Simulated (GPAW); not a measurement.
ZnGeAs2 (I-42d), treated twice.

The database entry behind the starting cell differs from later determinations by our own check (old inner coordinate), so it need not match the best structure at ambient conditions.

Symmetry: I-42d, No. 122, tetragonal system. Conventional cell: a = 5.670 Å, b = 5.670 Å, c = 11.150 Å, α = 90.00°, β = 90.00°, γ = 90.00°. Nearest to Zn lie 4 As at 2.49 Å. Nearest to Ge lie 4 As at 2.40 Å. As has 2 Ge at 2.40 Å and 2 Zn at 2.49 Å nearest. Farther neighbours are not listed.

```
Zn Ge As
1.0
    -2.83500    2.83500    5.57500
     2.83500   -2.83500    5.57500
     2.83500    2.83500   -5.57500
Zn Ge As
2 2 4
Direct
  0.00000 0.00000 0.00000
  0.75000 0.25000 0.50000
  0.50000 0.50000 0.00000
  0.25000 0.75000 0.50000
  0.37500 0.38900 0.51400
  0.61100 0.12500 0.98600
  0.87500 0.86100 0.48600
  0.13900 0.62500 0.01400
```

The cell and positions come from the Crystallography Open Database and are kept as given unless a step says otherwise.

The first (GPAW, one-shot HSE06 on LDA, PAW, 4×4×4 mesh, static) moved the gap on the mesh from 0.16 eV to 1.04 eV.

**Question.** What gap does the second give (GPAW, one-shot PBE0 on LDA, PAW, 4×4×4 mesh, static)?

1.62 eV, that is +0.58 eV from the first. A hybrid holds a fixed share of exchange, and no screening is computed.

Measured cost of this study's runs, whether or not they are used above (GPAW, ZnGeAs2, 8 atoms, cutoff 600 eV), all on 8 MPI ranks of Arm Neoverse V2, shared host:

| run | level | k-mesh | wall time |
| --- | --- | --- | --- |
| SCF | LDA | 6×6×6 | 2.2 min |
| hybrid levels | HSE06 on LDA | 4×4×4 | 6.5 s |
| hybrid levels | PBE0 on LDA | 4×4×4 | 6 s |

Each time is that of one step. Some steps read the files of earlier runs, which need not all be listed here.

[Paths, hosts, dates, memory and timing lines, banners, echoed tables and standing remarks are left out of the program output.]

[Logs are printed without paths, hosts, clocks, repeated set-up lines and the standing remarks that a program may print on its own settings, such as how far it seeks lower states.]

[Runs of the session that timed out or met a known fault of the program may be left out.]

[Hosts, paths, dates, database ids (printed as entryN), source tags and the programs' standing remarks are cut or masked in the printed files.]
